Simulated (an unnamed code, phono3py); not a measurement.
# Phonon transport in SrCl2 (Fm-3m), part 3 of 3

Wanted: κ(T), lifetimes and mean free paths for SrCl2.

What experiment has found for this phase:
- thermal conductivity 2.3 W/m/K near room temperature (given in “Predicting the lattice thermal conductivity of solids by solving the Boltzmann transport equation: AFLOW - AAPL an automated, accurate and efficient framework”, 2017, arXiv:1611.05481)

unnamed code; DFT LDA, scalar-relativistic, plane waves, PAW; PAW set soft_1.

So far, κ at 300 K (relaxation time) (W/m/K): step 6 (a cheap rung, q-mesh of the transport sums 9×9×9, supercell …) 4.55. Also highest frequency (cm⁻¹): step 6 236. The relaxed cell has a = 6.801 Å (conventional setting).

### 7. A cheap rung, q-mesh of the transport sums 15×15×15, q-mesh 4×4×4

A small supercell and a short cutoff cost little, and show how far such settings carry.

File input.yaml:

```yaml
crystal:
  lattice:
    - [0.0, 3.4003285444, 3.4003285444]
    - [3.4003285444, 0.0, 3.4003285444]
    - [3.4003285444, 3.4003285444, 0.0]
  atoms:
    - { symbol: Sr, position: [0.0, 0.0, 0.0] }
    - { symbol: Cl, position: [0.25, 0.25, 0.25] }
    - { symbol: Cl, position: [0.75, 0.75, 0.75] }
kpoints:
  mp_grid: { grid: [4, 4, 4] }
hamiltonian:
  xc: lda
  pseudopotentials: { kind: paw, paw: { folder: soft_1 }, xc_functional: pbe }
scf:
  occupations: { method: fixed }
  lower_state_search: "off"
output:
  eigenvalues: true
phonons:
  method: fd
  dielectric: true
  qmesh: [4, 4, 4]
  temperatures: { t_max: 1000, t_step: 50 }
  qpath:
    path:
      - [[0.0, 0.0, 0.0], [0.5, 0.0, 0.5], [0.625, 0.25, 0.625]]
      - [[0.375, 0.375, 0.75], [0.0, 0.0, 0.0], [0.5, 0.5, 0.5], [0.5, 0.25, 0.75], [0.5, 0.0, 0.5]]
    npoints: 10
  third_order: { supercell: [2, 2, 2], pair_cutoff: 3.095 }
  lattice_thermal_conductivity:
    qmesh: [15, 15, 15]
    temperatures: [100.0, 150.0, 200.0, 300.0, 400.0, 500.0, 600.0, 800.0]
    isotope_mass_variance:
      - { species: Cl, variance: 0.0005827 }
      - { species: Sr, variance: 6.1e-05 }
```

Run with:

```bash
dft run input.yaml --threads 8 --pin off --max-ram 19456MiB --backend cpu --events-out ev --progress --plain --runs-dir out
```

Numbers of over 12 decimals in the logs are rounded to 6 here.

The log of the run:

```text
[...]
Crystal: 12 atoms, lattice volume = 314.523 Å³
Basis set: ecut = 420 eV, 6119 PW (Γ), FFT grids on a1, a2, −2a1−2a2+a3
Bands: 60, of which v1, the nominal top of the filled ones, is band 48 counted from 1 (47 counted from 0)
Symmetry: 32 space group operations
k-points: 9 of 16
[...]
SCF iter   1: F=—  HF=-22160.448307 eV  |F-HF|=—  |Δ(HF+E_count)|=         —  Δρ=2.76e-8  dr2=2.11e-12  ethr=1.00e-12  ⟨swp⟩=3.0  Hψ=1366  notcnv=0
[...]
SCF iter   2: F=-22160.448307 eV  HF=-22160.448307 eV  |F-HF|=0.00e0  |Δ(HF+E_count)|=  7.28e-12  Δρ=1.30e-8  dr2=3.92e-13  ethr=1.00e-12  ⟨swp⟩=3.2  Hψ=1383  notcnv=0
SCF 1 converged in 2 iterations: F = -22160.448307 eV  dr2 = 3.92e-13
[...]
Crystal: 3 atoms, lattice volume = 78.631 Å³
Basis set: ecut = 420 eV, 1471 PW (Γ), exchange–correlation on 72×72×72 points (8 copies of the dense FFT grid, shifted against one another)
Bands: 16, of which v1, the nominal top of the filled ones, is band 12 counted from 1 (11 counted from 0)
Symmetry: 48 space group operations
k-points: 13 of 64 (irreducible under 8 space group operations, time reversal used)
[...]
SCF iter   3: F=-5540.112078 eV  HF=-5540.112078 eV  |F-HF|=9.09e-12  |Δ(HF+E_count)|=  1.09e-11  Δρ=1.66e-7  dr2=1.91e-11  ethr=1.00e-12  ⟨swp⟩=1.3  Hψ=474  notcnv=0
SCF 2 converged in 3 iterations: F = -5540.112078 eV  dr2 = 1.91e-11
[...]
Symmetry: 1 space group operations
k-points: 10 of 16 (time reversal used)
[...]
SCF iter   7: F=-22160.448294 eV  HF=-22160.448294 eV  |F-HF|=3.64e-12  |Δ(HF+E_count)|=  3.64e-12  Δρ=2.75e-8  dr2=2.98e-12  ethr=1.00e-12  ⟨swp⟩=7.0  Hψ=2967  notcnv=0
SCF 3 converged in 7 iterations: F = -22160.448294 eV  dr2 = 2.98e-12
[...]
SCF iter   6: F=-22160.448297 eV  HF=-22160.448297 eV  |F-HF|=0.00e0  |Δ(HF+E_count)|=  1.09e-11  Δρ=2.27e-8  dr2=2.33e-12  ethr=1.00e-12  ⟨swp⟩=7.0  Hψ=3032  notcnv=0
SCF 4 converged in 6 iterations: F = -22160.448297 eV  dr2 = 2.33e-12
[...]
SCF iter   3: F=-22160.448297 eV  HF=-22160.448297 eV  |F-HF|=3.64e-12  |Δ(HF+E_count)|=    0.00e0  Δρ=1.77e-8  dr2=6.29e-13  ethr=1.00e-12  ⟨swp⟩=6.0  Hψ=2760  notcnv=0
SCF 5 converged in 3 iterations: F = -22160.448297 eV  dr2 = 6.29e-13
Basis set: ecut = 420 eV, 6075 PW (Γ), FFT grids on a1, a2, −a1+2a2+a3
Symmetry: 16 space group operations
k-points: 7 of 16
SCF iter   1: F=—  HF=-22160.448308 eV  |F-HF|=—  |Δ(HF+E_count)|=         —  Δρ=1.08e-7  dr2=2.35e-11  ethr=1.00e-12  ⟨swp⟩=3.0  Hψ=1041  notcnv=0
[...]
SCF iter   2: F=-22160.448308 eV  HF=-22160.448308 eV  |F-HF|=3.64e-12  |Δ(HF+E_count)|=  1.09e-11  Δρ=5.83e-8  dr2=6.31e-12  ethr=1.00e-12  ⟨swp⟩=4.0  Hψ=1288  notcnv=0
SCF 6 converged in 2 iterations: F = -22160.448308 eV  dr2 = 6.31e-12
Symmetry: 2 space group operations
k-points: 7 of 16 (time reversal used)
[...]
SCF iter   7: F=-22160.448292 eV  HF=-22160.448292 eV  |F-HF|=3.64e-12  |Δ(HF+E_count)|=  7.28e-12  Δρ=2.76e-8  dr2=3.11e-12  ethr=1.00e-12  ⟨swp⟩=7.0  Hψ=2078  notcnv=0
SCF 7 converged in 7 iterations: F = -22160.448292 eV  dr2 = 3.11e-12
[...]
SCF iter   7: F=-22160.448296 eV  HF=-22160.448296 eV  |F-HF|=0.00e0  |Δ(HF+E_count)|=  7.28e-12  Δρ=2.88e-8  dr2=3.72e-12  ethr=1.00e-12  ⟨swp⟩=7.0  Hψ=2960  notcnv=0
SCF 8 converged in 7 iterations: F = -22160.448296 eV  dr2 = 3.72e-12
[...]
SCF 9 converged in 6 iterations: F = -22160.448297 eV  dr2 = 2.11e-12
[...]
SCF 10 converged in 3 iterations: F = -22160.448297 eV  dr2 = 9.49e-13
[...]
SCF iter   1: F=—  HF=-22160.448148 eV  |F-HF|=—  |Δ(HF+E_count)|=         —  Δρ=2.47e-5  dr2=1.02e-6  ethr=8.89e-8  ⟨swp⟩=3.0  Hψ=2090  notcnv=0  defer=62
[...]
SCF iter   6: F=-44320.894997 eV  HF=-44320.894997 eV  |F-HF|=9.46e-11  |Δ(HF+E_count)|=   2.84e-9  Δρ=2.30e-7  dr2=4.56e-10  ethr=1.00e-12  ⟨swp⟩=5.2  Hψ=1841  notcnv=0
SCF 49 converged in 6 iterations: F = -44320.894997 eV  dr2 = 4.56e-10
[...]
SCF iter   7: F=-44320.892331 eV  HF=-44320.892331 eV  |F-HF|=0.00e0  |Δ(HF+E_count)|=  9.39e-10  Δρ=1.97e-7  dr2=4.15e-10  ethr=1.00e-12  ⟨swp⟩=5.3  Hψ=2721  notcnv=0
SCF 50 converged in 7 iterations: F = -44320.892331 eV  dr2 = 4.15e-10
[...]
SCF iter   7: F=-44320.893562 eV  HF=-44320.893562 eV  |F-HF|=8.00e-11  |Δ(HF+E_count)|=  7.93e-10  Δρ=2.22e-7  dr2=4.61e-10  ethr=1.00e-12  ⟨swp⟩=5.5  Hψ=2741  notcnv=0
SCF 51 converged in 7 iterations: F = -44320.893562 eV  dr2 = 4.61e-10
[...]
SCF iter   6: F=-44320.895310 eV  HF=-44320.895310 eV  |F-HF|=3.64e-11  |Δ(HF+E_count)|=   1.81e-9  Δρ=2.42e-7  dr2=5.04e-10  ethr=1.00e-12  ⟨swp⟩=5.2  Hψ=2761  notcnv=0
SCF 52 converged in 6 iterations: F = -44320.895310 eV  dr2 = 5.04e-10
[...]
SCF iter   6: F=-44320.891520 eV  HF=-44320.891520 eV  |F-HF|=3.35e-10  |Δ(HF+E_count)|=   5.45e-9  Δρ=3.26e-7  dr2=9.95e-10  ethr=1.00e-12  ⟨swp⟩=4.0  Hψ=3407  notcnv=0
SCF 53 converged in 6 iterations: F = -44320.891520 eV  dr2 = 9.95e-10
[...]
SCF iter   7: F=-44320.892736 eV  HF=-44320.892736 eV  |F-HF|=3.64e-11  |Δ(HF+E_count)|=   1.01e-9  Δρ=2.19e-7  dr2=4.53e-10  ethr=1.00e-12  ⟨swp⟩=5.2  Hψ=3650  notcnv=0
SCF 54 converged in 7 iterations: F = -44320.892736 eV  dr2 = 4.53e-10
[...]
SCF iter   7: F=-44320.893241 eV  HF=-44320.893241 eV  |F-HF|=2.18e-11  |Δ(HF+E_count)|=  9.09e-10  Δρ=2.10e-7  dr2=4.32e-10  ethr=1.00e-12  ⟨swp⟩=5.2  Hψ=3673  notcnv=0
SCF 55 converged in 7 iterations: F = -44320.893241 eV  dr2 = 4.32e-10
[...]
SCF iter   7: F=-44320.893021 eV  HF=-44320.893021 eV  |F-HF|=2.18e-11  |Δ(HF+E_count)|=   1.09e-9  Δρ=2.19e-7  dr2=4.68e-10  ethr=1.00e-12  ⟨swp⟩=5.5  Hψ=2765  notcnv=0
SCF 56 converged in 7 iterations: F = -44320.893021 eV  dr2 = 4.68e-10
[...]
SCF iter   7: F=-44320.892962 eV  HF=-44320.892962 eV  |F-HF|=1.46e-11  |Δ(HF+E_count)|=  7.86e-10  Δρ=1.93e-7  dr2=3.87e-10  ethr=1.00e-12  ⟨swp⟩=5.2  Hψ=2760  notcnv=0
SCF 57 converged in 7 iterations: F = -44320.892962 eV  dr2 = 3.87e-10
SCF converged after 2 iterations
Free energy (F): -22160.448307 eV
[...]
Internal energy: -22160.448307 eV  (E = F + TS)
E sigma→0 (E₀):  -22160.448307 eV
Fermi energy:    3.628253 eV
[...]
--- Band table (eV; the first three rows and the last of 9) ---
  k-point 0: bands = [... 44 lower, 3.2522, 3.3211, 3.3211, 3.6283, 8.7291, 8.8030, 9.4056, 9.4056, ... 8 higher]
  k-point 1: bands = [... 44 lower, 2.9683, 2.9683, 3.0808, 3.0808, 9.3981, 9.3981, 9.8794, 9.8794, ... 8 higher]
  k-point 2: bands = [... 44 lower, 3.2598, 3.2598, 3.2598, 3.2598, 9.4001, 9.4001, 10.0349, 10.0349, ... 8 higher]
  k-point 8: bands = [... 44 lower, 3.2530, 3.2530, 3.5079, 3.5079, 9.5517, 9.5517, 10.1350, 10.1350, ... 8 higher]
--- Phonons: 17 displaced members + 5 references (amplitude of the first 0.0025 Å, Σ member SCF iterations 93) ---
  ASR residual: 3.083e-4 → 0.000e0 eV/Å²; symmetrization residual: 6.543e-5 eV/Å²
  largest component of a force at the reference: 3.4e-8 eV/Å
  ASR residual per site (eV/Å²): 3.08e-4 1.96e-4 1.96e-4
  Γ frequencies (cm⁻¹): 0.00 0.00 0.00 155.19 155.19 155.19 191.41 191.41 191.41
[...]
ε∞ (high-frequency dielectric tensor):
        3.111389     0.000000     0.000000
        0.000000     3.111389    -0.000000
       -0.000000     0.000000     3.111389
[...]
Born effective charges Z* (e; rows j = field, columns β = displacement):
    site 0:
         2.48712    0.00000   -0.00000
         0.00000    2.48712   -0.00000
         0.00000    0.00000    2.48712
    site 1:
        -1.24356   -0.00000    0.00000
         0.00000   -1.24356    0.00000
         0.00000   -0.00000   -1.24356
    site 2:
        -1.24356   -0.00000    0.00000
         0.00000   -1.24356    0.00000
         0.00000   -0.00000   -1.24356
  Z* charge neutrality: 2.236e-5 e pre-enforcement
[...]
optical modes at Γ without the LO–TO term, one row a degenerate level:
      ω (cm⁻¹)  modes    IR ((D/Å)²/amu)
        155.19      3            10.9248
        191.41      3             0.0000
  optical modes at Γ + LO–TO along q̂ = [1.0000, 0.0000, 0.0000]:
      ω (cm⁻¹)  modes    IR ((D/Å)²/amu)
        155.19      2             7.2832
        191.41      3             0.0000
        236.29      1             3.6416
  optical modes at Γ + LO–TO along q̂ = [0.0000, 1.0000, 0.0000]:
      ω (cm⁻¹)  modes    IR ((D/Å)²/amu)
        155.19      2             7.2832
        191.41      3             0.0000
        236.29      1             3.6416
  optical modes at Γ + LO–TO along q̂ = [0.0000, 0.0000, 1.0000]:
      ω (cm⁻¹)  modes    IR ((D/Å)²/amu)
        155.19      2             7.2832
        191.41      3             0.0000
        236.29      1             3.6416
--- Phonons (by wavevector): 8 wavevectors in 5 supercells ---
  supercell 1 (4 cells, vectors [1, 0, 0], [-1, 1, 1], [0, 0, 4] in multiples of the cell's): 3 displaced members by 0.0025 Å; free energy -22160.448307 eV; taken off its force constants: by the sum rule 4.4e-4, by the symmetrisation 4.2e-5 eV/Å²
[...]
q = [0.0000, 0.0000, 0.0000] (star 1, supercell 1; hermiticity 3.71e-17, symmetrization 1.20e-5): -0.00 -0.00 0.00 155.19 155.19 155.19 191.41 191.41 191.41
[...]
joined force constants: q→R imaginary residual 3.58e-18
[...]
51 force-constant blocks with the first atom in the home cell, fitted with 9 parameters over 4 symmetry orbits; no atom triplet left out
[...]
100.00           15.4936         15.6573           7          converged          7.488e-1
      150.00            9.9293         10.0414           7          converged          7.375e-1
      200.00            7.4318          7.5168           7          converged          7.327e-1
      300.00            5.0169          5.0745           7          converged          7.287e-1
      400.00            3.8207          3.8644           7          converged          7.269e-1
      500.00            3.1027          3.1380           7          converged          7.259e-1
      600.00            2.6231          2.6527           7          converged          7.253e-1
      800.00            2.0217          2.0441           7          converged          7.246e-1
```

Wall time 2.5 min (8 threads of Arm Neoverse V1, shared host); peak memory 2.5 GiB.

This step gave:

```yaml
zero_point_energy: 0.07999 eV/cell
kappa_at_300_k_relaxation_time: 5.017 W/m/K
kappa_at_300_k_full_solution: 5.074 W/m/K
mean_free_path_at_half_of_kappa: 11.8 nm
share_of_kappa_above_the_three_lowest_branches: 0.261
largest_relative_sum_rule_correction: 0.08898
```

W/m/K. Kappa, by row:

| T (K) | RTA xx | RTA yy | RTA zz | full xx | full yy | full zz | coherence part xx | coherence part yy | coherence part zz | ending | iterations | least Ritz value |
| --- | --- | --- | --- | --- | --- | --- | --- | --- | --- | --- | --- | --- |
| 100 | 15.49 | 15.49 | 15.49 | 15.66 | 15.66 | 15.66 | 0.1409 | 0.1409 | 0.1409 | converged | 7 | 0.749 |
| 150 | 9.929 | 9.929 | 9.929 | 10.04 | 10.04 | 10.04 | 0.1813 | 0.1813 | 0.1813 | converged | 7 | 0.737 |
| 200 | 7.432 | 7.432 | 7.432 | 7.517 | 7.517 | 7.517 | 0.1994 | 0.1994 | 0.1994 | converged | 7 | 0.733 |
| 300 | 5.017 | 5.017 | 5.017 | 5.074 | 5.074 | 5.074 | 0.2126 | 0.2126 | 0.2126 | converged | 7 | 0.729 |
| 400 | 3.821 | 3.821 | 3.821 | 3.864 | 3.864 | 3.864 | 0.216 | 0.216 | 0.216 | converged | 7 | 0.727 |
| 500 | 3.103 | 3.103 | 3.103 | 3.138 | 3.138 | 3.138 | 0.2165 | 0.2165 | 0.2165 | converged | 7 | 0.726 |
| 600 | 2.623 | 2.623 | 2.623 | 2.653 | 2.653 | 2.653 | 0.216 | 0.216 | 0.216 | converged | 7 | 0.725 |
| 800 | 2.022 | 2.022 | 2.022 | 2.044 | 2.044 | 2.044 | 0.2141 | 0.2141 | 0.2141 | converged | 7 | 0.725 |

This rung gives 5.02 W/(m K) at 300 K by relaxation time, but with 24 atoms, 1 neighbour distance inside the cutoff and a 15×15×15 mesh it is a test, not the conductivity of the crystal.

For the κ at 300 K (relaxation time), step 6 gave 4.55 W/m/K; this run, with q-mesh of the transport sums 15×15×15 and q-mesh 4×4×4, gives 5.02 W/m/K (+10 %).

### 8. The ladder

Ladder, by row:

| cells or q mesh | k mesh | pair cutoff | atoms in the supercell | q-mesh of the transport sums | κ at 300 K (relaxation time) (W/m/K) | κ at 300 K (full solution) (W/m/K) | core-minutes |
| --- | --- | --- | --- | --- | --- | --- | --- |
| 2x2x2 | 4x4x4 | 3.095 | 24 | 9×9×9 | 4.55 | 4.585 | 14.4 |
| 4x4x4 | 4x4x4 | 3.095 | 24 | 15×15×15 | 5.017 | 5.074 | 18.1 |

### 9. Outcome

| Property | Result |
| --- | --- |
| conductivity | not obtained on sound settings |

What this shows: No conductivity was obtained: no run with a large enough supercell and cutoff finished.

[Logs are printed without paths, hosts, clocks, repeated set-up lines and the standing remarks that a program may print on its own settings, such as how far it seeks lower states.]

[Hosts, paths, dates, database ids (printed as entryN), source tags and the programs' standing remarks are cut or masked in the printed files.]

[A step with changed settings may run another functional than the one named; its input shows which.]

[Pressures of single members of a volume series are the stress at the run's cutoff; with an incomplete basis they can lie off −dE/dV of the same runs, and they are not shown converged.]
